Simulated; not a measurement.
# PbI2: optical spectrum from first principles, part 2 of 2

Wanted: where PbI2 starts to absorb, how strongly, and its refractive index.

DFT, PBE, plane-wave PAW, default files, scalar-relativistic, independent-particle optical response without local fields.

So far, electronic dielectric constant ε∞, mean over x, y and z (by symmetry where fewer were run): step 3 (spectrum) 7.20.

### Step 4. Static response with local fields

Perturbation theory gives the static response with local fields and the functional's kernel, and it needs no empty bands.

This step: DFT, PBE, plane-wave PAW, default files, scalar-relativistic, static field response by perturbation theory with local fields.

The input, input.yaml:

```yaml
crystal:
  lattice:
    - [4.555, 0.0, 0.0]
    - [-2.2775, 3.9447457142, 0.0]
    - [0.0, 0.0, 6.977]
  atoms:
    - { symbol: Pb, position: [0.0, 0.0, 0.0] }
    - { symbol: I, position: [0.6666666667, 0.3333333333, 0.735] }
    - { symbol: I, position: [0.3333333333, 0.6666666667, 0.265] }
kpoints:
  mp_grid: { grid: [6, 6, 4] }
scf:
  occupations: { method: fixed }
hamiltonian:
  xc: pbe
  pseudopotentials: { kind: paw }
dielectric: {}
```

Started as:

```bash
$ dft run input.yaml --threads 4 --pin off --max-ram 8192MiB --backend cpu --events-out ev --progress --plain --runs-dir out
```

Numbers of over 12 decimals in the logs are rounded to 6 here.

Output:

```text
[...]
Crystal: 3 atoms, lattice volume = 125.365 Å³
Basis set: ecut = 420 eV, 2453 PW (Γ), exchange–correlation on 64×64×96 points (8 copies of the dense FFT grid, shifted against one another)
Bands: 29, of which v1, the nominal top of the filled ones, is band 24 counted from 1 (23 counted from 0)
Symmetry: 12 space group operations
k-points: 47 of 144 (irreducible under 2 space group operations, time reversal used)
[...]
SCF iter   1: F=—  HF=-26934.182853 eV  |F-HF|=—  |Δ(HF+E_count)|=         —  Δρ=6.27e-4  dr2=3.45e-4  ethr=1.77e-3  ⟨swp⟩=5.2  Hψ=5094  notcnv=0  defer=127
[...]
SCF iter  10: F=-26934.181339 eV  HF=-26934.181339 eV  |F-HF|=1.09e-11  |Δ(HF+E_count)|=  6.91e-11  Δρ=2.91e-8  dr2=7.01e-13  ethr=1.00e-12  ⟨swp⟩=11.6  Hψ=6397  notcnv=0
SCF 1 converged in 10 iterations: F = -26934.181339 eV  dr2 = 7.01e-13
[...]
DFPT response loops at Γ: preconditioner auto → Resta (q_TF=auto, 2.325 Å⁻¹)  ε∞=5.2 (no band partly filled); β = 1.00, the filter's whole step (`scf.mixing.beta` (0.50) is not read by the response loops at its default; to damp them type it under 1.00, their step now; it binds the ground state too); Broyden in place of MSR1
── the response to a field inside a basis, on 6×6×4 k-points: an SCF that follows is theirs, and a resumed run solves both again ──
Bands: 25, of which v1, the nominal top of the filled ones, is band 24 counted from 1 (23 counted from 0)
k-points: 42 of 144 (irreducible under 4 space group operations)
[...]
Eigensolver: Dense (42 Hₖ)
SCF iter   1: F=—  HF=-26934.171743 eV  |F-HF|=—  |Δ(HF+E_count)|=         —  Δρ=6.24e-5  dr2=1.70e-6  ethr=1.00e-1
[...]
SCF iter   3: F=-26934.171748 eV  HF=-26934.171748 eV  |F-HF|=2.39e-8  |Δ(HF+E_count)|=   1.38e-6  Δρ=4.44e-6  dr2=3.18e-8  ethr=9.45e-10
SCF 1 converged in 3 iterations: F = -26934.171748 eV  dr2 = 3.18e-8
[...]
SCF converged after 10 iterations
Free energy (F): -26934.181339 eV
[...]
Internal energy: -26934.181339 eV  (E = F + TS)
E sigma→0 (E₀):  -26934.181339 eV
Fermi energy:    5.162559 eV
[...]
--- Band table (eV; the first three rows and the last of 47) ---
  k-point 0: bands = [... 20 lower, 4.1314, 4.2225, 4.2225, 4.4456, 7.6208, 8.5174, 8.5174, 11.5696, ... 1 higher]
  k-point 1: bands = [... 20 lower, 4.0422, 4.3331, 4.3331, 4.8959, 7.5014, 8.4220, 8.4220, 11.6839, ... 1 higher]
  k-point 2: bands = [... 20 lower, 3.9965, 4.4008, 4.4008, 5.1626, 7.3783, 8.3307, 8.3307, 11.5786, ... 1 higher]
  k-point 46: bands = [... 20 lower, 3.0139, 3.7651, 4.2791, 4.8552, 8.4529, 9.0744, 9.3371, 10.9181, ... 1 higher]
--- Dielectric response (ions clamped): 3 representative field directions + reference, inside a basis on a mesh of 144 k-points (Σ response iterations 18) ---
  ε∞ (high-frequency dielectric tensor):
        6.715823    -0.000000    -0.000000
       -0.000000     6.715823     0.000000
       -0.000000     0.000000     4.981526
  Born effective charges Z* (e; rows j = field, columns β = displacement):
    site 0:
         4.08580   -0.00000    0.00000
        -0.00000    4.08580    0.00000
         0.00000   -0.00000    1.80849
    site 1:
        -2.04290    0.00000    0.00000
         0.00000   -2.04290   -0.00000
         0.00000    0.00000   -0.90424
    site 2:
        -2.04290    0.00000   -0.00000
         0.00000   -2.04290   -0.00000
         0.00000    0.00000   -0.90424
  Z* charge neutrality: 7.578e-3 e pre-enforcement
  solved inside a basis spanned on kpoints, on 6×6×4 k-points, its susceptibility summed on 12×12×6: ε∞ is read to err by 2.2e-2, Z* by 2.7e-2 e (field_mesh: kpoints solves on kpoints); Z* is corrected for what the basis lacks
```

It took 32 s on 4 threads of Intel Xeon Platinum 8488C (Sapphire Rapids), shared host; peak memory 1.1 GiB; 2 min of CPU time.

This step gave:

* electronic dielectric constant ε∞, mean over x, y and z (by symmetry where fewer were run): 6.138

ε∞ with local fields:

```
6.72 0.00 0.00
0.00 6.72 0.00
0.00 0.00 4.98
```

Diagonal elements. Born, by row:

```tsv
atom	Z*xx (e)	Z*yy (e)	Z*zz (e)
Pb1	4.086	4.086	1.808
I2	-2.043	-2.043	-0.904
I3	-2.043	-2.043	-0.904
```

Mean Born charges are Pb +3.33 and I -1.66, against formal valences of +2 and -1. They are far from isotropic: Pb has +4.09, +4.09 and +1.81 along x, y and z.

### Step 5. Outcome

- gap on the path: 2.22 eV
- least direct gap on the path: 2.22 eV
- electronic dielectric constant ε∞, mean over x, y and z (by symmetry where fewer were run) (independent particles): 7.20
- absorption onset, first axis (α over 10⁴ cm⁻¹, or the direct gap if that lies higher): 2.63 eV
- main peak of Im epsilon, first axis: 4.16 eV
- centre of weight of the strongest loss peak in the window, first axis: 15.4 eV
- photocurrent from vertical transitions in a film 500 nm thick on a perfect mirror (two passes), AM1.5G, no front reflection, all carriers collected: 5.54 mA/cm²
- electronic dielectric constant ε∞, mean over x, y and z (by symmetry where fewer were run) (static response with local fields): 6.14

At this level (PBE, independent particles) PbI2 has a mean ε∞ = 7.20 (6.14 with local fields) and n = 2.75 at 1550 nm (E ∥ x); absorption sets in near 2.6 eV, and Im ε peaks at 4.2 eV (E ∥ x). The gap on the path is direct, 2.22 eV. The absorption coefficient passes 10⁴ cm⁻¹ only at 2.63 eV, 0.41 eV above the least direct gap: the lowest transitions are weak or forbidden for this polarisation, or few states take part. The strongest loss structure up to 20 eV has its centre of weight at 15.4 eV; a free-electron gas of the 37.9 electrons in the f-sum would put its plasmon at 20.4 eV. Distinct maxima of Im ε, read by a parabola through the highest points, lie at 3.75 eV (19), 4.16 eV (19) and 7.66 eV (6.3) for E ∥ x or y. The f-sum over the summed bands holds 37.9 of the cell's 48 electrons outside the frozen cores, 34 of which lie in bands more than 12 eV below the Fermi level, whose transitions come at higher energies. Up to 20 eV the strength has a mean oscillator energy of 5.8 eV, well above the main peak, so higher transitions carry much of it. A film 1 µm thick would pass 48 % of daylight and look yellow in transmission (x = 0.444, y = 0.477). A larger true gap would move the edge to shorter wavelengths and change the colour. At 1064 nm the birefringence n(z) − n(x) is -0.082: the crystal is uniaxial negative at this level. In the base spectrum excitons and phonon-assisted transitions are missing, and so are local fields; PBE gaps are as a rule too small, which pulls the onset down and ε∞ up, while the missing spin-orbit coupling works the other way with such heavy atoms. In the base run ε includes the program's bounded estimate of what the bands above those summed add. Spin-orbit coupling is left out although heavy atoms are present.

[Logs are printed without paths, hosts, clocks, repeated set-up lines and the standing remarks that a program may print on its own settings, such as how far it seeks lower states.]

[Hosts, paths, dates, database ids (printed as entryN), source tags and the programs' standing remarks are cut or masked in the printed files.]
